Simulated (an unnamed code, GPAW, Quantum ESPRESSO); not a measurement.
# Bands by layer and vacuum level of the (110) face of bcc Li (6-atom slab), part 5 of 6

How far below the vacuum do the levels of the (110) face of bcc Li (6-atom slab) lie, and where along the normal do they sit?

unnamed code, Quantum ESPRESSO 7.5 and GPAW 26.7.0; DFT, PBEsol, plane-wave PAW, default files, scalar-relativistic (the session's first sound run).

So far. Step 2 (The crystal that the slab is cut from): At the Fermi level the DOS is 0.48 states/eV a cell. Step 4 (Layer-resolved bands, DOS and potential): The largest force component on a free atom is 0.007 eV/Å, so the atoms are at rest for these settings too. At the Fermi level the DOS is 2.89 states/eV a cell.

## (8) Quantum ESPRESSO: bands

Level of this step: DFT, PBEsol, plane waves, ultrasoft GBRV pseudopotentials, scalar-relativistic (Quantum ESPRESSO).

The bands are solved at chosen points on the fixed potential, and their plane-wave coefficients give each state's share by layer.

Contents of bands.in:

```
&control
  calculation = 'bands'
  prefix = 'pes'
  outdir = './tmp'
  pseudo_dir = './pp'
  verbosity = 'high'
/
&system
  ibrav = 0
  nat = 6
  ntyp = 1
  ecutwfc = 40.0
  ecutrho = 200.0
  occupations = 'smearing'
  nbnd = 18
  smearing = 'fd'
  degauss = 0.00367
/
&electrons
  conv_thr = 3.6e-08
  mixing_beta = 0.3
  electron_maxstep = 120
  mixing_mode = 'local-TF'
  diago_full_acc = .true.
/
ATOMIC_SPECIES
Li 6.9400 li_pbesol_v1.4.uspp.F.UPF
CELL_PARAMETERS angstrom
 3.039142949 -0.000000000 0.000000000
 -4.052190599 2.865331451 0.000000000
 0.000000000 0.000000000 26.407249136
ATOMIC_POSITIONS crystal
Li 1.000000000 1.000000000 0.723839201
Li 1.000000000 0.500000000 0.637044433
Li 1.000000000 1.000000000 0.546984254
Li 1.000000000 0.500000000 0.453015746
Li 1.000000000 1.000000000 0.362955567
Li 1.000000000 0.500000000 0.276160799
K_POINTS crystal
40
 0.50000000 0.00000000 0.00000000 1
 0.45833333 0.00000000 0.00000000 1
 0.41666667 0.00000000 0.00000000 1
 0.37500000 0.00000000 0.00000000 1
 0.33333333 0.00000000 0.00000000 1
 0.29166667 0.00000000 0.00000000 1
 ! [... 32 more points ...]
 0.05000000 0.05000000 0.00000000 1
 0.02500000 0.02500000 0.00000000 1
```

Run with:

```bash
$ OMP_NUM_THREADS=1 mpirun -n 4 pw.x -nk 4 -in bands.in > bands.out
```

Output:

```text
[banner, memory and clock lines left out]
Program PWSCF v.7.5 starts

          URL

     Atomic positions and unit cell read from directory:
     ./tmp/pes.save/

     Message from routine setup:
     using ibrav=0 with symmetry is DISCOURAGED, use correct ibrav instead

     G-vector sticks info

     bravais-lattice index     =            0
     lattice parameter (alat)  =       5.7431  a.u.
     unit-cell volume          =    1551.8358 (a.u.)^3
     number of atoms/cell      =            6
     number of atomic types    =            1
     number of electrons       =        18.00
     number of Kohn-Sham states=           18
     kinetic-energy cutoff     =      40.0000  Ry
     charge density cutoff     =     200.0000  Ry
     Exchange-correlation= SLA  PW   PSX  PSC
                           (   1   4  10   8   0   0   0)

     celldm(1)=   5.743148  celldm(2)=   0.000000  celldm(3)=   0.000000
     celldm(4)=   0.000000  celldm(5)=   0.000000  celldm(6)=   0.000000

     crystal axes: (cart. coord. in units of alat)
               a(1) = (   1.000000  -0.000000   0.000000 )
               a(2) = (  -1.333333   0.942809   0.000000 )
               a(3) = (   0.000000   0.000000   8.689045 )

     reciprocal axes: (cart. coord. in units 2 pi/alat)
               b(1) = (  1.000000  1.414214 -0.000000 )
               b(2) = (  0.000000  1.060660 -0.000000 )
               b(3) = ( -0.000000 -0.000000  0.115087 )

     PseudoPot. # 1 for Li read from file:
     ./pp/li_pbesol_v1.4.uspp.F.UPF
     Pseudo is Ultrasoft, Zval =  3.0
     Generated by new atomic code, or converted to UPF format
     Using radial grid of  751 points,  5 beta functions with:
                l(1) =   0
                l(2) =   0
                l(3) =   0
                l(4) =   1
                l(5) =   1
     Q(r) pseudized with 10 coefficients,  rinner =    1.150   1.150   1.150

     atomic species   valence    mass     pseudopotential
     Li                3.00     6.94000     Li( 1.00)

      4 Sym. Ops., with inversion, found ( 2 have fractional translation)

                                    s                        frac. trans.

      isym =  1     identity

 cryst.   s( 1) = (     1          0          0      )
                  (     0          1          0      )
                  (     0          0          1      )

 cart.    s( 1) = (  1.0000000  0.0000000  0.0000000 )
                  (  0.0000000  1.0000000  0.0000000 )
                  (  0.0000000  0.0000000  1.0000000 )

      isym =  2     180 deg rotation - cart. axis [0,0,1]

 cryst.   s( 2) = (    -1          0          0      )
                  (     0         -1          0      )
                  (     0          0          1      )

 cart.    s( 2) = ( -1.0000000 -0.0000000  0.0000000 )
                  (  0.0000000 -1.0000000  0.0000000 )
                  (  0.0000000  0.0000000  1.0000000 )

      isym =  3     inversion

 cryst.   s( 3) = (    -1          0          0      )    f =(  0.0000000 )
                  (     0         -1          0      )       ( -0.5000000 )
                  (     0          0         -1      )       (  0.0000000 )

 cart.    s( 3) = ( -1.0000000 -0.0000000  0.0000000 )    f =(  0.6666667 )
                  (  0.0000000 -1.0000000  0.0000000 )       ( -0.4714045 )
                  (  0.0000000  0.0000000 -1.0000000 )       (  0.0000000 )

      isym =  4     inv. 180 deg rotation - cart. axis [0,0,1]

 cryst.   s( 4) = (     1          0          0      )    f =(  0.0000000 )
                  (     0          1          0      )       ( -0.5000000 )
                  (     0          0         -1      )       (  0.0000000 )

 cart.    s( 4) = (  1.0000000  0.0000000  0.0000000 )    f =(  0.6666667 )
                  (  0.0000000  1.0000000  0.0000000 )       ( -0.4714045 )
                  (  0.0000000  0.0000000 -1.0000000 )       (  0.0000000 )

   Cartesian axes

     site n.     atom                  positions (alat units)
         1        Li     tau(   1) = (  -0.3333333   0.9428090   6.2894712  )
         2        Li     tau(   2) = (   0.3333333   0.4714045   5.5353076  )
         3        Li     tau(   3) = (  -0.3333333   0.9428090   4.7527707  )
         4        Li     tau(   4) = (   0.3333333   0.4714045   3.9362741  )
         5        Li     tau(   5) = (  -0.3333333   0.9428090   3.1537372  )
         6        Li     tau(   6) = (   0.3333333   0.4714045   2.3995735  )

   Crystallographic axes

     site n.     atom                  positions (cryst. coord.)
         1        Li     tau(   1) = (  1.0000000  1.0000000  0.7238392  )
         2        Li     tau(   2) = (  1.0000000  0.5000000  0.6370444  )
         3        Li     tau(   3) = (  1.0000000  1.0000000  0.5469843  )
         4        Li     tau(   4) = (  1.0000000  0.5000000  0.4530157  )
         5        Li     tau(   5) = (  1.0000000  1.0000000  0.3629556  )
         6        Li     tau(   6) = (  1.0000000  0.5000000  0.2761608  )

     number of k points=    40  Fermi-Dirac smearing, width (Ry)=  0.0037
                       cart. coord. in units 2pi/alat
        k(    1) = (   0.5000000   0.7071068   0.0000000), wk =   0.0500000
        k(    2) = (   0.4583333   0.6481812   0.0000000), wk =   0.0500000
        k(    3) = (   0.4166667   0.5892557   0.0000000), wk =   0.0500000
        k(    4) = (   0.3750000   0.5303301   0.0000000), wk =   0.0500000
        k(    5) = (   0.3333333   0.4714045   0.0000000), wk =   0.0500000
        k(    6) = (   0.2916667   0.4124790   0.0000000), wk =   0.0500000
        k(    7) = (   0.2500000   0.3535534   0.0000000), wk =   0.0500000
        k(    8) = (   0.2083333   0.2946278   0.0000000), wk =   0.0500000
        k(    9) = (   0.1666667   0.2357023   0.0000000), wk =   0.0500000
        k(   10) = (   0.1250000   0.1767767   0.0000000), wk =   0.0500000
        k(   11) = (   0.0833333   0.1178511   0.0000000), wk =   0.0500000
        k(   12) = (   0.0416667   0.0589256   0.0000000), wk =   0.0500000
        k(   13) = (   0.0000000   0.0000000   0.0000000), wk =   0.0500000
        k(   14) = (   0.0000000   0.0662913   0.0000000), wk =   0.0500000
        k(   15) = (   0.0000000   0.1325825   0.0000000), wk =   0.0500000
        k(   16) = (   0.0000000   0.1988738   0.0000000), wk =   0.0500000
[...]
cryst. coord.
[...]
k(   33) = (   0.2000000   0.2000000   0.0000000), wk =   0.0500000
        k(   34) = (   0.1750000   0.1750000   0.0000000), wk =   0.0500000
        k(   35) = (   0.1500000   0.1500000   0.0000000), wk =   0.0500000
        k(   36) = (   0.1250000   0.1250000   0.0000000), wk =   0.0500000
        k(   37) = (   0.1000000   0.1000000   0.0000000), wk =   0.0500000
        k(   38) = (   0.0750000   0.0750000   0.0000000), wk =   0.0500000
        k(   39) = (   0.0500000   0.0500000   0.0000000), wk =   0.0500000
        k(   40) = (   0.0250000   0.0250000   0.0000000), wk =   0.0500000

     Dense  grid:    73923 G-vectors     FFT dimensions: (  25,  48, 225)

     Smooth grid:    53163 G-vectors     FFT dimensions: (  24,  40, 216)

     The potential is recalculated from file :
     ./tmp/pes.save/charge-density

     negative rho (up, down):  4.385E-06 0.000E+00
     Starting wfcs are   30 randomized atomic wfcs

     Band Structure Calculation
     Davidson diagonalization with overlap

     Computing kpt #:     1  of    10 on this pool

     Computing kpt #:     2  of    10 on this pool

     Computing kpt #:     3  of    10 on this pool

     Computing kpt #:     4  of    10 on this pool

     Computing kpt #:     5  of    10 on this pool

     Computing kpt #:     6  of    10 on this pool

     Computing kpt #:     7  of    10 on this pool

     Computing kpt #:     8  of    10 on this pool

     Computing kpt #:     9  of    10 on this pool

     Computing kpt #:    10  of    10 on this pool

     ethr =  2.00E-10,  avg # of iterations = 64.1

     End of band structure calculation

          k = 0.5000 0.7071 0.0000 (  6672 PWs)   bands (ev):

   -47.3121 -47.3121 -46.8894 -46.8840 -46.8117 -46.8117  -0.6227  -0.3280
     0.3903   1.3374   2.1906   2.3384   2.6155   2.6811   3.1975   3.8272
     3.8611   4.3949

          k = 0.4583 0.6482 0.0000 (  6658 PWs)   bands (ev):

   -47.3122 -47.3122 -46.8894 -46.8842 -46.8118 -46.8118  -0.5389  -0.2443
     0.4738   1.4207   2.1955   2.3183   2.6081   2.6985   3.0162   3.3599
     3.4984   3.9435

          k = 0.4167 0.5893 0.0000 (  6636 PWs)   bands (ev):

   -47.3127 -47.3127 -46.8895 -46.8850 -46.8123 -46.8123  -0.2879   0.0065
     0.7242   1.6705   2.1598   2.1693   2.2506   2.2736   2.4349   2.4450
     2.9473   4.1906

          k = 0.3750 0.5303 0.0000 (  6640 PWs)   bands (ev):

   -47.3134 -47.3134 -46.8897 -46.8862 -46.8132 -46.8132   0.1304   0.4244
     0.9797   1.1230   1.1413   1.4747   1.8255   2.0864   2.0868   2.2193
     3.3617   4.6018

          k = 0.3333 0.4714 0.0000 (  6599 PWs)   bands (ev):

   -47.3145 -47.3145 -46.8900 -46.8879 -46.8143 -46.8143  -0.1423   0.0508
     0.5114   0.7155   1.0089   1.0788   1.6910   1.7245   2.1531   2.6679
     3.9406   4.6712

          k = 0.2917 0.4125 0.0000 (  6643 PWs)   bands (ev):

   -47.3158 -47.3158 -46.8906 -46.8901 -46.8157 -46.8157  -1.1335  -0.9122
    -0.3981   0.2802   1.1109   1.4669   1.7595   1.9296   2.4732   3.4139
     3.6193   3.9552

          k = 0.2500 0.3536 0.0000 (  6629 PWs)   bands (ev):

   -47.3175 -47.3175 -46.8926 -46.8914 -46.8174 -46.8174  -1.9880  -1.7492
    -1.2078  -0.4749   0.4515   1.4648   2.3837   2.5615   2.6751   3.3861
     3.4862   4.3228

          k = 0.2083 0.2946 0.0000 (  6617 PWs)   bands (ev):

   -47.3193 -47.3193 -46.8953 -46.8924 -46.8192 -46.8192  -2.7055  -2.4553
    -1.9008  -1.1423  -0.1869   0.8587   1.6520   3.2166   3.4645   3.7540
     3.9045   4.4610

          k = 0.1667 0.2357 0.0000 (  6627 PWs)   bands (ev):

[...]
4.3817   4.7067

          k = 0.1250 0.1768 0.0000 (  6645 PWs)   bands (ev):

[...]
4.0093   5.7380

          k = 0.0833 0.1179 0.0000 (  6649 PWs)   bands (ev):

[...]
3.6979   5.5066

          k = 0.0417 0.0589 0.0000 (  6635 PWs)   bands (ev):

[...]
3.5143   5.3099

          k = 0.0000 0.0000 0.0000 (  6651 PWs)   bands (ev):

[...]
3.4791   5.2429

          k = 0.0000 0.0663 0.0000 (  6648 PWs)   bands (ev):

[...]
3.5120   5.2996

          k = 0.0000 0.1326 0.0000 (  6635 PWs)   bands (ev):

[...]
3.6574   5.4612

          k = 0.0000 0.1989 0.0000 (  6625 PWs)   bands (ev):

[...]
3.8963   5.4730

[...]
k = 0.2000 0.4950 0.0000 (  6598 PWs)   bands (ev):

[...]
3.6597   4.0649

          k = 0.1750 0.4331 0.0000 (  6618 PWs)   bands (ev):

[...]
3.4460   4.3867

          k = 0.1500 0.3712 0.0000 (  6635 PWs)   bands (ev):

[...]
4.2405   4.3273

          k = 0.1250 0.3094 0.0000 (  6626 PWs)   bands (ev):

[...]
4.1225   4.5161

          k = 0.1000 0.2475 0.0000 (  6637 PWs)   bands (ev):

   -47.3216 -47.3216 -46.8988 -46.8938 -46.8214 -46.8214  -3.4382  -3.1791
    -2.6190  -1.8501  -0.9012   0.1010   0.7098   2.8284   3.0701   3.9919
     4.1553   5.1977

          k = 0.0750 0.1856 0.0000 (  6639 PWs)   bands (ev):

   -47.3231 -47.3231 -46.9010 -46.8948 -46.8228 -46.8228  -3.8209  -3.5578
    -2.9967  -2.2257  -1.2881  -0.3226   0.2108   2.6045   2.6418   3.7644
     3.9215   5.6199

          k = 0.0500 0.1237 0.0000 (  6649 PWs)   bands (ev):

   -47.3243 -47.3243 -46.9027 -46.8956 -46.8239 -46.8239  -4.0932  -3.8277
    -3.2674  -2.4973  -1.5724  -0.6366  -0.1462   2.2605   2.4228   3.6028
     3.6596   5.4676

          k = 0.0250 0.0619 0.0000 (  6633 PWs)   bands (ev):

   -47.3251 -47.3251 -46.9038 -46.8961 -46.8247 -46.8246  -4.2561  -3.9893
    -3.4299  -2.6614  -1.7454  -0.8282  -0.3605   2.0521   2.2699   3.4888
     3.5096   5.3002

     XML data file, pseudopotentials, collected wavefunctions

```

A(k,E), total over k along the path and E. Zero: Fermi level.

Values in eV⁻¹, 12 rows by 16 columns, each cell a mean:
```
1.3 3.6 0.8 0.1 0.1 0.4 0.1 0.2 1.0 1.2 0.4 0.6 0.1 0.1 0.3 0.2
1.2 2.2 1.3 0.3 0.3 1.3 0.2 1.0 1.1 1.1 2.3 1.3 0.7 0.1 1.1 0.5
2.1 1.2 1.1 1.5 1.5 1.0 2.9 2.4 1.0 1.2 3.1 1.0 1.4 1.4 1.1 2.4
0.1 0.8 1.0 1.1 1.1 1.2 3.4 2.2 1.2 1.7 1.1 1.7 1.1 1.1 1.1 2.7
0.0 0.2 1.7 1.0 1.0 1.5 0.5 1.2 2.2 1.5 0.1 1.4 1.1 1.0 1.2 1.1
0.0 0.0 1.4 1.4 1.3 1.6 0.0 0.0 0.1 0.0 0.0 1.1 1.5 1.3 1.8 0.2
0.0 0.0 0.3 2.3 2.3 0.6 0.0 0.0 0.0 0.0 0.0 0.2 2.1 2.4 1.2 0.0
0.0 0.0 0.0 0.4 0.4 0.0 0.0 0.0 0.0 0.0 0.0 0.0 0.2 0.6 0.0 0.0
0.0 0.0 0.0 0.0 0.0 0.0 0.0 0.0 0.0 0.0 0.0 0.0 0.0 0.0 0.0 0.0
0.0 0.0 0.0 0.0 0.0 0.0 0.0 0.0 0.0 0.0 0.0 0.0 0.0 0.0 0.0 0.0
0.0 0.0 0.0 0.0 0.0 0.0 0.0 0.0 0.0 0.0 0.0 0.0 0.0 0.0 0.0 0.0
0.0 0.0 0.0 0.0 0.0 0.0 0.0 0.0 0.0 0.0 0.0 0.0 0.0 0.0 0.0 0.0
```
Columns: k along the path (Å⁻¹) from 0 to 6.74 (not evenly spaced); rows upwards: E (eV) from -7.7 to 2.65.

Peaks of A(k,E) at the labelled points: for each region the eleven nearest the zero at most, each over 6 % of that point's highest, and the highest may be left out; weight and spread sum the levels within three half widths or 0.3 eV, so near peaks share levels. Peaks of the spectral function, the first 40 of 60 rows:

| point | weight on | E (eV) | A (1/eV) | weight near the peak | rms spread of levels (eV) |
| --- | --- | --- | --- | --- | --- |
| (½,0) | total | 0.24 | 6.381 | 1 | 0 |
| (½,0) | total | 0.54 | 6.566 | 2 | 0.147 |
| (½,0) | total | 1.26 | 6.44 | 1 | 0 |
| (½,0) | total | 2.2 | 6.266 | 1 | 0 |
| (½,0) | top | 0.24 | 1.807 | 0.279 | 0 |
| (½,0) | top | 0.54 | 2.892 | 0.725 | 0.143 |
| (½,0) | top | 1.26 | 1.889 | 0.292 | 0 |
| (½,0) | top | 2.2 | 2.004 | 0.32 | 0 |
| (½,0) | middle | 0.24 | 2.766 | 0.443 | 0 |
| (½,0) | middle | 0.54 | 0.783 | 0.551 | 0.117 |
| (½,0) | middle | 1.26 | 2.662 | 0.415 | 0 |
| (½,0) | middle | 2.2 | 2.257 | 0.36 | 0 |
| Γ | total | -3.44 | 6.613 | 2 | 0.134 |
| Γ | total | -3.18 | 6.499 | 2 | 0.134 |
| Γ | total | -2.62 | 6.355 | 1 | 0 |
| Γ | total | -1.84 | 6.372 | 1 | 0 |
| Γ | total | -0.94 | 6.276 | 1 | 0 |
| Γ | total | -0.02 | 6.469 | 1 | 0 |
| Γ | total | 0.44 | 6.459 | 1 | 0 |
| Γ | top | -3.44 | 1.719 | 0.685 | 0.129 |
| Γ | top | -3.18 | 2.754 | 0.685 | 0.129 |
| Γ | top | -2.62 | 1.989 | 0.312 | 0 |
| Γ | top | -1.84 | 2.141 | 0.336 | 0 |
| Γ | top | -0.94 | 2.173 | 0.346 | 0 |
| Γ | top | -0.02 | 2.813 | 0.436 | 0 |
| Γ | top | 0.44 | 2.398 | 0.371 | 0 |
| Γ | middle | -3.44 | 3.174 | 0.63 | 0.11 |
| Γ | middle | -3.18 | 0.99 | 0.63 | 0.11 |
| Γ | middle | -2.62 | 2.377 | 0.376 | 0 |
| Γ | middle | -1.84 | 2.085 | 0.327 | 0 |
| Γ | middle | -0.94 | 1.914 | 0.306 | 0 |
| Γ | middle | -0.02 | 0.787 | 0.119 | 0 |
| Γ | middle | 0.44 | 1.593 | 0.248 | 0 |
| (0,½) | total | -0.06 | 14.72 | 4 | 0.064 |
| (0,½) | total | 0.06 | 15.23 | 6 | 0.132 |
| (0,½) | total | 0.26 | 13.71 | 4 | 0.097 |
| (0,½) | top | -0.06 | 4.769 | 1.293 | 0.064 |
| (0,½) | top | 0.06 | 4.953 | 2.011 | 0.134 |
| (0,½) | top | 0.26 | 4.882 | 1.364 | 0.097 |
| (0,½) | middle | -0.06 | 5.177 | 1.413 | 0.064 |

Levels are drawn here with a half width of 0.05 eV, so heights of A(k,E) don't compare between steps with other widths.

(Part 5 of 6 ends here.)

[Logs are printed without paths, hosts, clocks, repeated set-up lines and the standing remarks that a program may print on its own settings, such as how far it seeks lower states.]

[Hosts, paths, dates, database ids (printed as entryN), source tags and the programs' standing remarks are cut or masked in the printed files.]

[Maps of the electrostatic potential energy from the unnamed code leave out the sawtooth potential of an applied field or a dipole correction, so their vacuum need not be flat; work functions include it.]
